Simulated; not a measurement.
# V_N-Sb_Al (0) in a 54-atom cell of AlN (F-43m)

Aim: the structure, spin and electronic states of V_N-Sb_Al in AlN (F-43m) with charge 0. The model is a cell of 54 host atoms with 1 site emptied and Sb put on another atom's site.

Method: plane-wave PAW DFT, r2SCAN; relaxation and single points of a defect supercell.

## Step 1: The starting structure

The cell holds 53 atoms: 26 Al, 26 N and 1 Sb. Its edges and angles: a = 9.269 Å, b = 9.269 Å, c = 9.269 Å, α = 60.0°, β = 60.0°, γ = 60.0°. It derives from AlN (space group F-43m). Nearest the centre at fractional (0.375, 0.375, 0.542): Sb28 at 0.95 Å, Al27 at 2.38 Å, Al32 at 2.38 Å, Al44 at 2.38 Å, N24 at 2.38 Å, N12 at 2.38 Å, N29 at 2.38 Å, N16 at 3.23 Å.

As a file:

```xyz
53
Lattice="0.0000 6.5542 6.5542 6.5542 0.0000 6.5542 6.5542 6.5542 0.0000" Properties=species:S:1:pos:R:3 pbc="T T T"
Al    0.0000    0.0000    0.0000
N     1.0924    1.0924    1.0924
Al    2.1847    2.1847    0.0000
N     3.2771    3.2771    1.0924
Al    4.3695    4.3695    0.0000
N     5.4618    5.4618    1.0924
Al    2.1847    0.0000    2.1847
N     3.2771    1.0924    3.2771
Al    4.3695    2.1847    2.1847
N     5.4618    3.2771    3.2771
Al    6.5542    4.3695    2.1847
N     7.6466    5.4618    3.2771
Al    4.3695    0.0000    4.3695
N     5.4618    1.0924    5.4618
Al    6.5542    2.1847    4.3695
N     7.6466    3.2771    5.4618
Al    8.7389    4.3695    4.3695
N     9.8313    5.4618    5.4618
Al    0.0000    2.1847    2.1847
N     1.0924    3.2771    3.2771
Al    2.1847    4.3695    2.1847
N     3.2771    5.4618    3.2771
Al    4.3695    6.5542    2.1847
N     5.4618    7.6466    3.2771
Al    2.1847    2.1847    4.3695
N     3.2771    3.2771    5.4618
Al    4.3695    4.3695    4.3695
Sb    6.5542    6.5542    4.3695
N     7.6466    7.6466    5.4618
Al    4.3695    2.1847    6.5542
N     5.4618    3.2771    7.6466
Al    6.5542    4.3695    6.5542
N     7.6466    5.4618    7.6466
Al    8.7389    6.5542    6.5542
N     9.8313    7.6466    7.6466
Al    0.0000    4.3695    4.3695
N     1.0924    5.4618    5.4618
Al    2.1847    6.5542    4.3695
N     3.2771    7.6466    5.4618
Al    4.3695    8.7389    4.3695
N     5.4618    9.8313    5.4618
Al    2.1847    4.3695    6.5542
N     3.2771    5.4618    7.6466
Al    4.3695    6.5542    6.5542
N     5.4618    7.6466    7.6466
Al    6.5542    8.7389    6.5542
N     7.6466    9.8313    7.6466
Al    4.3695    4.3695    8.7389
N     5.4618    5.4618    9.8313
Al    6.5542    6.5542    8.7389
N     7.6466    7.6466    9.8313
Al    8.7389    8.7389    8.7389
N     9.8313    9.8313    9.8313
```

Known beforehand: the electronic dielectric constant, 4.64, and the static one, 8.51, computed on the host (DFPT, PBEsol, on the r2SCAN cell), and a cell off the functional's own equilibrium shifts the ionic part.

The cell's shortest repeat is 9.3 Å.

The run is spin-polarised, with the moment locked to 1 μB.

## Step 2: Relaxing the atoms, r2SCAN

Random displacements of about 0.05 Å break the site symmetry at the start, so that the relaxation can reach a distorted minimum if there is one. Forces are taken at one point at (¼, ¼, ¼). The electron count is odd, so at least one spin is unpaired; this run locks the moment at 1 μB.

File q0_M1.relax/input.yaml:

```yaml
crystal:
  lattice:
    - [0.0, 6.55418986, 6.55418986]
    - [6.55418986, 0.0, 6.55418986]
    - [6.55418986, 6.55418986, 0.0]
  atoms:
    - { symbol: Al, position: [0.0, 0.0, 0.0] }
    - { symbol: "N", position: [0.08333333, 0.08333333, 0.08333333] }
    - { symbol: Al, position: [0.0, 0.0, 0.33333333] }
    - { symbol: "N", position: [0.08333333, 0.08333333, 0.41666667] }
    - { symbol: Al, position: [0.0, 0.0, 0.66666667] }
    - { symbol: "N", position: [0.08333333, 0.08333333, 0.75] }
    - { symbol: Al, position: [0.0, 0.33333333, 0.0] }
    - { symbol: "N", position: [0.08333333, 0.41666667, 0.08333333] }
    - { symbol: Al, position: [0.0, 0.33333333, 0.33333333] }
    - { symbol: "N", position: [0.08333333, 0.41666667, 0.41666667] }
    - { symbol: Al, position: [0.0, 0.33333333, 0.66666667] }
    - { symbol: "N", position: [0.08333333, 0.41666667, 0.75] }
    - { symbol: Al, position: [0.0, 0.66666667, 0.0] }
    - { symbol: "N", position: [0.08333333, 0.75, 0.08333333] }
    - { symbol: Al, position: [0.0, 0.66666667, 0.33333333] }
    - { symbol: "N", position: [0.08333333, 0.75, 0.41666667] }
    - { symbol: Al, position: [0.0, 0.66666667, 0.66666667] }
    - { symbol: "N", position: [0.08333333, 0.75, 0.75] }
    - { symbol: Al, position: [0.33333333, 0.0, 0.0] }
    - { symbol: "N", position: [0.41666667, 0.08333333, 0.08333333] }
    - { symbol: Al, position: [0.33333333, 0.0, 0.33333333] }
    - { symbol: "N", position: [0.41666667, 0.08333333, 0.41666667] }
    - { symbol: Al, position: [0.33333333, 0.0, 0.66666667] }
    - { symbol: "N", position: [0.41666667, 0.08333333, 0.75] }
    - { symbol: Al, position: [0.33333333, 0.33333333, 0.0] }
    - { symbol: "N", position: [0.41666667, 0.41666667, 0.08333333] }
    - { symbol: Al, position: [0.33333333, 0.33333333, 0.33333333] }
    - { symbol: Sb, position: [0.33333333, 0.33333333, 0.66666667] }
    - { symbol: "N", position: [0.41666667, 0.41666667, 0.75] }
    - { symbol: Al, position: [0.33333333, 0.66666667, 0.0] }
    - { symbol: "N", position: [0.41666667, 0.75, 0.08333333] }
    - { symbol: Al, position: [0.33333333, 0.66666667, 0.33333333] }
    - { symbol: "N", position: [0.41666667, 0.75, 0.41666667] }
    - { symbol: Al, position: [0.33333333, 0.66666667, 0.66666667] }
    - { symbol: "N", position: [0.41666667, 0.75, 0.75] }
    - { symbol: Al, position: [0.66666667, 0.0, 0.0] }
    - { symbol: "N", position: [0.75, 0.08333333, 0.08333333] }
    - { symbol: Al, position: [0.66666667, 0.0, 0.33333333] }
    - { symbol: "N", position: [0.75, 0.08333333, 0.41666667] }
    - { symbol: Al, position: [0.66666667, 0.0, 0.66666667] }
    - { symbol: "N", position: [0.75, 0.08333333, 0.75] }
    - { symbol: Al, position: [0.66666667, 0.33333333, 0.0] }
    - { symbol: "N", position: [0.75, 0.41666667, 0.08333333] }
    - { symbol: Al, position: [0.66666667, 0.33333333, 0.33333333] }
    - { symbol: "N", position: [0.75, 0.41666667, 0.41666667] }
    - { symbol: Al, position: [0.66666667, 0.33333333, 0.66666667] }
    - { symbol: "N", position: [0.75, 0.41666667, 0.75] }
    - { symbol: Al, position: [0.66666667, 0.66666667, 0.0] }
    - { symbol: "N", position: [0.75, 0.75, 0.08333333] }
    - { symbol: Al, position: [0.66666667, 0.66666667, 0.33333333] }
    - { symbol: "N", position: [0.75, 0.75, 0.41666667] }
    - { symbol: Al, position: [0.66666667, 0.66666667, 0.66666667] }
    - { symbol: "N", position: [0.75, 0.75, 0.75] }
  host:
    repeats: [3, 3, 3]
    atoms:
      - { symbol: Al, position: [0.0, 0.0, 0.0] }
      - { symbol: "N", position: [0.25, 0.25, 0.25] }
basis:
  ecutwfc: 500
  xc_grid: 2
hamiltonian:
  xc: r2scan
  pseudopotentials: { kind: paw, paw: { folder: soft_1 } }
kpoints:
  mp_grid: { grid: [1, 1, 1], shift: [0.25, 0.25, 0.25] }
magnetization:
  spin_polarized: true
  initial_magnetization: 1
  spin_locking: { lock_magnetization: hard }
scf:
  occupations: { method: fixed }
  max_iter: 60
output:
  forces: true
  charged_corrections:
    epsilon: 4.64
    static_epsilon: 8.51
    defect_position: [0.375, 0.375, 0.541667]
relax:
  f_tol: 0.02
  max_steps: 80
  random_displacement: { amplitude: 0.05, seed: 7187 }
checkpoint:
  write: "../q0_M1.relax.run"
  compress: false
  write_wavefunctions: true
  write_every: 100000
```

Started as:

```sh
$ dft run input.yaml --threads 4 --pin off --max-ram 7536MiB --backend cpu --events-out ev --progress --plain --runs-dir out
```

Numbers of over 12 decimals in the logs are rounded to 6 here.

The log of the run:

```text
[... repeated set-up lines and file paths are left out, and long positions are rounded to six places ...]
Warning: This run holds its total moment fixed (magnetization.spin_locking.lock_magnetization: hard) and mixes its density by anderson or broyden (scf.mixing.algorithm, typed or taken by auto). [...]
Engine: dft, x86_64-unknown-linux-gnu
Pseudopotentials: kind: paw
Pseudopotential: Al, paw, valence charge 3, recommended cutoff 500 eV (meta_gga), soft_1/Al.paw
Pseudopotential: N, paw, valence charge 5, recommended cutoff 500 eV (meta_gga), soft_1/N.paw
Pseudopotential: Sb, paw, valence charge 15, recommended cutoff 500 eV (meta_gga), soft_1/Sb.paw
Functional definition: r2SCAN
  parameter k0 = 0.174
  parameter k1 = 0.065
  parameter a1 = 4.9479
  exchange = r2scan_x(k0 = k0, k1 = k1, a1 = a1)
  correlation = r2scan_c
Crystal: 53 atoms, lattice volume = 563.102 Å³
Basis set: ecut = 500 eV, 14331 PW (Γ), exchange–correlation on 144×144×144 points (8 copies of the dense FFT grid, shifted against one another)
Bands: 165, of which v1, the nominal top of the filled ones, is band 112 counted from 1 (111 counted from 0)
Symmetry: 1 space group operations
k-points: 1
Non-local potential: Al, projectors of the file, l = 0: 2, l = 1: 2, l = 2: 1
Non-local potential: N, projectors of the file, l = 0: 2, l = 1: 2, l = 2: 1
Non-local potential: Sb, projectors of the file, l = 0: 2, l = 1: 2, l = 2: 2, l = 3: 1
PAW form: soft (Blöchl's): semilocal exchange-correlation on the pseudo side does not see the compensation charge
PAW frozen core: Al, regenerated for the run's functional (the file was generated under x = pbe(κ = 0.804, μ = 0.219515), c = pbe(β = 0.066725))
PAW frozen core: N, regenerated for the run's functional (the file was generated under x = pbe(κ = 0.804, μ = 0.219515), c = pbe(β = 0.066725))
PAW frozen core: Sb, regenerated for the run's functional (the file was generated under x = pbe(κ = 0.804, μ = 0.219515), c = pbe(β = 0.066725))
PAW one-centre angular grid: Al, 302 points (default); XC on 160 Gauss nodes
PAW one-centre angular grid: N, 302 points (default); XC on 160 Gauss nodes
PAW one-centre angular grid: Sb, 590 points (default); XC on 160 Gauss nodes
Initial density: superposition of atomic densities (chi_scale 0.1, normalization cell, long waves kept (reshape's long-wave potential 0.18 eV rms))
Starting moments: Σ|m| = 1 μB on 53 of 53 sites
Initial wavefunctions: pseudopotential atomic-orbital guess
Functional: x = r2scan, c = r2scan; τ floored in thin density (d = 2e-4 eV/Å³)
SCF iter   1: F=—  HF=-30652.828799 eV  |F-HF|=—  |Δ(HF+E_count)|=         —  Δρ=6.74e-2 (↑6.67e-2 ↓6.74e-2)  dr2=1.26e2  dr2_τ=3.65e0  dr2_m=2.51e-2  M=1.000 μB ∫|m|=1.002 μB  β_m=1.20  ethr=3.10e-3  ⟨swp⟩=4.0  Hψ=1116  notcnv=0  defer=102
preconditioner: auto → Resta (q_TF=auto, 2.338 Å⁻¹)  ε∞=3.3  [insulator: Δε(μ)=0.264 eV  Ē_g=15.097 eV  n_scr=112 (ndim 8)  ℏωp=22.8 eV  f_vac=0.000  ε∞_Penn≈3.3]
spin=Collinear: Resta preconditioning applied to the charge; magnetization (m = ρ↑ − ρ↓) channel mixes plain (no charge-response kernel on spin).
SCF iter   2: F=—  HF=-30628.359998 eV  |F-HF|=—  |Δ(HF+E_count)|=    2.45e1  Δρ=3.47e-2 (↑3.47e-2 ↓3.46e-2)  dr2=3.39e1  dr2_τ=2.78e-1  dr2_m=3.78e-3  M=1.000 μB ∫|m|=1.138 μB  β_m=1.20  ethr=3.10e-3  ⟨swp⟩=3.0  Hψ=573  notcnv=0  defer=102  κ⁻¹=1.0e0(r=1)
SCF iter   3: F=—  HF=-30624.431859 eV  |F-HF|=—  |Δ(HF+E_count)|=    3.93e0  Δρ=1.76e-2 (↑1.75e-2 ↓1.76e-2)  dr2=4.41e0  dr2_τ=4.40e-2  dr2_m=1.56e-3  M=1.000 μB ∫|m|=1.353 μB  β_m=1.20  ethr=3.10e-3  ⟨swp⟩=3.0  Hψ=571  notcnv=0  defer=102  κ⁻¹=6.0e-2(r=2)
SCF iter   4: F=—  HF=-30624.901305 eV  |F-HF|=—  |Δ(HF+E_count)|=   4.69e-1  Δρ=1.15e-2 (↑1.15e-2 ↓1.15e-2)  dr2=1.54e0  dr2_τ=2.15e-2  dr2_m=1.02e-3  M=1.000 μB ∫|m|=1.478 μB  β_m=1.20  ethr=1.98e-3  ⟨swp⟩=2.0  Hψ=293  notcnv=0  defer=103  κ⁻¹=6.4e-3(r=3)
SCF iter   5: F=—  HF=-30625.082453 eV  |F-HF|=—  |Δ(HF+E_count)|=   1.81e-1  Δρ=1.55e-3 (↑1.55e-3 ↓1.55e-3)  dr2=5.26e-2  dr2_τ=6.43e-4  dr2_m=4.23e-4  M=1.000 μB ∫|m|=1.769 μB  β_m=1.20  ethr=6.92e-4  ⟨swp⟩=3.5  Hψ=437  notcnv=0  defer=103  κ⁻¹=7.5e-5(r=4)
SCF iter   6: F=—  HF=-30625.090234 eV  |F-HF|=—  |Δ(HF+E_count)|=   7.78e-3  Δρ=7.74e-4 (↑7.06e-4 ↓7.74e-4)  dr2=1.10e-2  dr2_τ=1.50e-4  dr2_m=2.20e-4  M=1.000 μB ∫|m|=1.859 μB  β_m=1.20  ethr=2.36e-5  ⟨swp⟩=3.0  Hψ=464  notcnv=0  defer=103  κ⁻¹=3.9e-5(r=5)
SCF iter   7: F=—  HF=-30625.095012 eV  |F-HF|=—  |Δ(HF+E_count)|=   4.78e-3  Δρ=4.20e-4 (↑4.17e-4 ↓4.20e-4)  dr2=3.19e-3  dr2_τ=2.42e-5  dr2_m=5.91e-5  M=1.000 μB ∫|m|=1.895 μB  β_m=1.20  ethr=4.93e-6  ⟨swp⟩=2.5  Hψ=459  notcnv=0  defer=103  κ⁻¹=1.6e-5(r=6)
SCF iter   8: F=—  HF=-30625.096272 eV  |F-HF|=—  |Δ(HF+E_count)|=   1.26e-3  Δρ=2.26e-4 (↑2.17e-4 ↓2.26e-4)  dr2=1.01e-3  dr2_τ=6.70e-6  dr2_m=1.22e-5  M=1.000 μB ∫|m|=1.906 μB  β_m=1.20  ethr=1.43e-6  ⟨swp⟩=3.0  Hψ=513  notcnv=0  defer=103  κ⁻¹=4.3e-6(r=7)
SCF iter   9: F=—  HF=-30625.096625 eV  |F-HF|=—  |Δ(HF+E_count)|=   3.54e-4  Δρ=9.59e-5 (↑9.59e-5 ↓9.41e-5)  dr2=2.18e-4  dr2_τ=1.38e-6  dr2_m=2.89e-6  M=1.000 μB ∫|m|=1.920 μB  β_m=1.20  ethr=4.51e-7  ⟨swp⟩=3.0  Hψ=428  notcnv=0  defer=103  κ⁻¹=1.5e-6(r=8)
[...]
relax step   9: F+E_penalty+E_count = -30629.08595946 eV  Δ(F+E_penalty+E_count) = -8.152e-2 eV  max|allowed force component| = 1.630e-1 eV/Å  Δτ_max = 0.0882 Å  (7 SCF iters, dr2 threshold 1.00e-4 eV, accepted)
relax step  10: F+E_penalty+E_count = -30629.09434817 eV  Δ(F+E_penalty+E_count) = -8.389e-3 eV  max|allowed force component| = 3.984e-2 eV/Å  Δτ_max = 0.0183 Å  (7 SCF iters, dr2 threshold 2.30e-6 eV, accepted)
relax step  11: F+E_penalty+E_count = -30629.09511537 eV  Δ(F+E_penalty+E_count) = -7.672e-4 eV  max|allowed force component| = 2.260e-2 eV/Å  Δτ_max = 0.0055 Å  (8 SCF iters, accepted)
relax step  12: F+E_penalty+E_count = -30629.09504104 eV  Δ(F+E_penalty+E_count) = +7.433e-5 eV  max|allowed force component| = 2.034e-2 eV/Å  Δτ_max = 0.0072 Å  (9 SCF iters, rejected (line search))
[...]
relax step  13: F+E_penalty+E_count = -30629.09524895 eV  Δ(F+E_penalty+E_count) = -1.336e-4 eV  max|allowed force component| = 5.380e-3 eV/Å  Δτ_max = 0.0035 Å  (8 SCF iters, accepted)
NSCF: frozen V_eff on 1 k-points
the band table was solved once a step of the walk had ended and its energy, with any forces and stress, was formed, with the checks that follow a solve (1853 applications of the Hamiltonian). They found nothing against the state; [...]
iter 1 solved again at ethr=5.83e-12 eV; its pass at ethr=3.10e-3 eV (dr2=1.30e-8 eV) is discarded
SCF iter   1: F=—  HF=-30629.095249 eV  |F-HF|=—  |Δ(HF+E_count)|=         —  Δρ=8.77e-7 (↑8.77e-7 ↓8.62e-7)  dr2=1.30e-8  dr2_τ=8.76e-11  dr2_m=1.23e-10  M=1.000 μB ∫|m|=1.224 μB  β_m=1.20  ethr=5.83e-12  ⟨swp⟩=1.0  Hψ=918  notcnv=0
SCF iter   2: F=-30629.095249 eV  HF=-30629.095249 eV  |F-HF|=5.14e-9  |Δ(HF+E_count)|=   5.14e-9  Δρ=6.46e-7 (↑6.46e-7 ↓6.39e-7)  dr2=7.46e-9  dr2_τ=4.65e-11  dr2_m=1.15e-11  M=1.000 μB ∫|m|=1.224 μB  ethr=5.82e-12  ⟨swp⟩=3.0  Hψ=722  notcnv=0
SCF 14 converged in 2 iterations: F = -30629.095249 eV  dr2 = 7.46e-9
NSCF: frozen V_eff on 1 k-points
the band table was solved once a step of the walk had ended and its energy, with any forces and stress, was formed, with the checks that follow a solve (1276 applications of the Hamiltonian). They found nothing against the state; [...]
SCF converged after 2 iterations
Stability not checked: this state was not tested for a lower state beside it, because the mixer in use, unlike msr1, does not test its closes by its own steps (another_mixer; see scf.mixing.algorithm and scf.lower_state_search)
Magnetization: 1.0000 μB (112.0000 up, 111.0000 down)
Absolute magnetization: 1.2302 μB (∫|ρ↑−ρ↓|, with the PAW one-centre terms)
Spin contamination: 0.0100 ħ² per cell (⟨S²⟩ above its minimum at these occupations)
Per-site moments (μB) at R_I (Å): [(-6.602483133462319e-6, 0.778987), (-0.00140298, 0.776984), (0.00215915, 0.770344), [... 50 left out ...]
Free energy (F): -30629.095249 eV
Harris-Foulkes:  -30629.095249 eV  (|F-HF|=5.14e-9)
Internal energy: -30629.095249 eV  (E = F + TS)
E sigma→0 (E₀):  -30629.095249 eV
Fermi energy:    9.565659 (↑ 9.551683, ↓ 9.565659) eV
--- Per-component energies (eV) ---
  E_band       = 172.226914
  E_kinetic    = 4279.290657
  E_local      = -7290.277321  (includes V_loc(G=0)·N_el)
  E_nonlocal   = 1528.735034
  E_hartree    = 2831.443326
  E_xc         = -2594.888408
  E_vxc        = -3160.398657  (∫ρ·V_xc dr)
  E_paw        = -20301.837569  (= ΣΔE_a)
  E_vpaw       = -1016.732260  (= ΣTr[D̂ρ^β])
  E_aug_tail   = -0.000051  (compensation charges beyond the density's cutoff)
  E_vtau       = 168.722786  (kinetic-family band-sum trace: ∫τ·v_τ [+ j·A + Jᵃ·Aᵃ] dr)
  E_ewald      = -9079.735479
  E_core_change = -1.825438  (= ΣΔE_core)
  E_smearing   = -0.000000  (= −TS)
  E_closure    = -0.000000  (closes the sum)
  Σ components = -30629.095249   (vs F -30629.095249, Δ=0.00e0)
--- Forces (eV/Å), atoms counted from 1 ---
  atom   1  Al    -0.00029027     0.00101212    -0.00065337
  atom   2  N      0.00142029    -0.00059845    -0.00089204
  [... 9 atoms left out ...]
  atom  12  N      0.00217564    -0.00300247    -0.00012086
  [... 11 atoms left out ...]
  atom  24  N     -0.00025224    -0.00313054     0.00375293
  [... 2 atoms left out ...]
  atom  27  Al     0.00130631    -0.00048698    -0.00004710
  atom  28  Sb     0.00529719    -0.00418896    -0.00022197
  atom  29  N     -0.00165419    -0.00282051    -0.00166534
  [... 2 atoms left out ...]
  atom  32  Al     0.00131873     0.00192168    -0.00141715
  atom  33  N      0.00124398    -0.00077242    -0.00013760
  atom  34  Al    -0.00037687     0.00080016    -0.00183154
  [... 9 atoms left out ...]
  atom  44  Al     0.00204405     0.00056784     0.00045490
  [... 1 atom left out ...]
  atom  46  Al     0.00023473     0.00018585     0.00066282
  [... 7 atoms left out ...]
  max |Σ_I F_I| component: 2.62e-2 eV/Å
--- Band table (eV) ---
  k-point 0 ↑: bands = ["-20.6692", "-20.6337", "-20.5283", "-20.5114", [... 157 left out ...] "18.4222", "18.5164", "18.5882", "18.7709"]
  k-point 0 ↓: bands = ["-20.5929", "-20.5879", "-20.5003", "-20.4692", [... 157 left out ...] "18.4411", "18.5755", "18.6100", "18.7855"]
--- Relaxed structure (13 steps of the walk, 12 accepted, 0 SCFs on fresh bases) ---
  F+E_penalty+E_count = -30629.09524895 eV   max|allowed force component| = 5.380e-3 eV/Å
  atoms:
    - { symbol: Al, position: [0.000162, -0.000286, -0.002153] }
    - { symbol: N, position: [0.084473, 0.083999, 0.080126] }
    [... 9 atoms left out ...]
    - { symbol: N, position: [0.072081, 0.422891, 0.750691] }
    [... 11 atoms left out ...]
    - { symbol: N, position: [0.423363, 0.071500, 0.750773] }
    [... 2 atoms left out ...]
    - { symbol: Al, position: [0.316714, 0.316294, 0.342708] }
    - { symbol: Sb, position: [0.357057, 0.356465, 0.578505] }
    - { symbol: N, position: [0.421692, 0.421255, 0.758055] }
    [... 2 atoms left out ...]
    - { symbol: Al, position: [0.323296, 0.685273, 0.338499] }
    - { symbol: N, position: [0.418526, 0.753780, 0.418370] }
    - { symbol: Al, position: [0.333852, 0.665316, 0.670051] }
    [... 9 atoms left out ...]
    - { symbol: Al, position: [0.685732, 0.322859, 0.338498] }
    [... 1 atom left out ...]
    - { symbol: Al, position: [0.665743, 0.333416, 0.670066] }
    [... 7 atoms left out ...]
```

The job ended after 4.5 min (4 threads of Intel Xeon Platinum 8223CL at 3.00GHz (Skylake/Cascade Lake), shared host; peak memory 1.9 GiB; 17 min of CPU time).

The steps of the relaxation:

```csv
step,energy less that of the first step (eV),largest force component (eV/Å)
1,0.0000,6.2565
2,-2.5377,2.1275
3,-3.3809,0.6991
4,-3.4249,0.5947
5,-3.4955,0.2469
6,-3.5262,0.3487
7,-3.7654,0.8270
8,-3.9077,0.5539
9,-3.9892,0.1630
10,-3.9976,0.0398
11,-3.9984,0.0226
12,-3.9983,0.0203
13,-3.9985,0.0054
```

Relaxation step 12 was tried and not accepted.

The atoms that moved most (Å, from the sites as typed, ahead of the random displacement, the mean shift of all atoms taken out):

```csv
atom,dx,dy,dz,length
Sb28,-0.422,-0.421,0.310,0.671
Al27,-0.046,-0.046,-0.217,0.227
Al44,-0.030,0.161,0.059,0.174
Al32,0.161,-0.030,0.059,0.174
N29,0.088,0.088,0.066,0.140
N10,0.012,-0.081,-0.058,0.101
N22,-0.081,0.012,-0.058,0.101
N26,0.058,0.058,-0.046,0.094
```

The largest force component ends at 0.0054 eV/Å, within the tolerance of 0.02 eV/Å. The energy fell by 4.00 eV, counted from the randomly displaced start.

The atoms nearest to the centre after the run:

```csv
atom,distance (Å)
Sb28,0.295
N12,2.451
N24,2.455
Al32,2.481
Al44,2.484
Al27,2.507
N29,2.511
Al34,3.244
Al46,3.246
Al11,3.252
Al23,3.253
Al17,3.255
Al40,3.259
N16,3.275
N33,3.277
N45,3.279
```

[end of part 1 of 2]

[Logs are printed without paths, hosts, clocks, repeated set-up lines and the standing remarks that a program may print on its own settings, such as how far it seeks lower states.]

[Hosts, paths, dates, database ids (printed as entryN), source tags and the programs' standing remarks are cut or masked in the printed files.]

[A defect's name tells the site on which it was built; relaxed atoms can leave that site.]

[For some hosts the program warned that the k-mesh of the response run may be too coarse for force constants and the static dielectric constant; such warnings are not shown here.]
